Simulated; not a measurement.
Entries from a set of simulations; values are calculated unless marked as measured.

```cif
data_mnho2
_symmetry_space_group_name_H-M 'Cm'
_symmetry_Int_Tables_number 8
_cell_length_a 5.7034
_cell_length_b 2.9064
_cell_length_c 4.6730
_cell_angle_alpha 90.000
_cell_angle_beta 107.145
_cell_angle_gamma 90.000
_cell_volume 74.02
loop_
_atom_site_label
_atom_site_type_symbol
_atom_site_symmetry_multiplicity
_atom_site_Wyckoff_symbol
_atom_site_fract_x
_atom_site_fract_y
_atom_site_fract_z
_atom_site_occupancy
Mn1 Mn 2 a 0.47729 0.50000 0.01946 1
H1 H 2 a 0.48150 0.00000 0.54146 1
O1 O 2 a 0.05854 0.50000 0.78565 1
O2 O 2 a 0.38971 0.00000 0.23821 1
_calc_subject 'Carriers in MnHO2'
_calc_method 'DFT PBEsol+U, scalar-relativistic, plane waves, PAW'
_calc_program 'unnamed code'
_calc_settings_of_one_run 'cutoff 420 eV, 10×10×6 k-mesh, Gaussian occupations, smearing width 0.02 eV, collinear spin, U eff Mn: 3.9 eV, Hubbard terms Mn d U_eff 3.9 eV, starting moments 3.71 0 0 0 μB'
_calc_cost '7 runs, 8 min in all on 2 threads of Intel Xeon Platinum 8259CL at 2.50GHz (Skylake/Cascade Lake), shared host (the runs of this entry)'
_calc_notes 'The run is spin-polarised, with a total moment of 4.00 μB a cell (absolute 4.20). With a net moment the two band edges can belong to opposite spins, so this gap need not be an optical one.'
_calc_gap '0.723 eV, indirect'
_calc_valence_band_maximum 'Γ'
_calc_conduction_band_minimum 'k = (0.14, -0.14, -0.5)'
_calc_electron_masses_m '0.993, 1.09, 1.45'
_calc_electron_valleys '2'
_calc_hole_masses_m '0.633, 2.11, 3.72'
```

[Launcher and loader lines and one remark on files are left out of these logs.]

[Logs are printed without paths, hosts, clocks, repeated set-up lines and the standing remarks that a program may print on its own settings, such as how far it seeks lower states.]

[Hosts, paths, dates, database ids (printed as entryN), source tags and the programs' standing remarks are cut or masked in the printed files.]
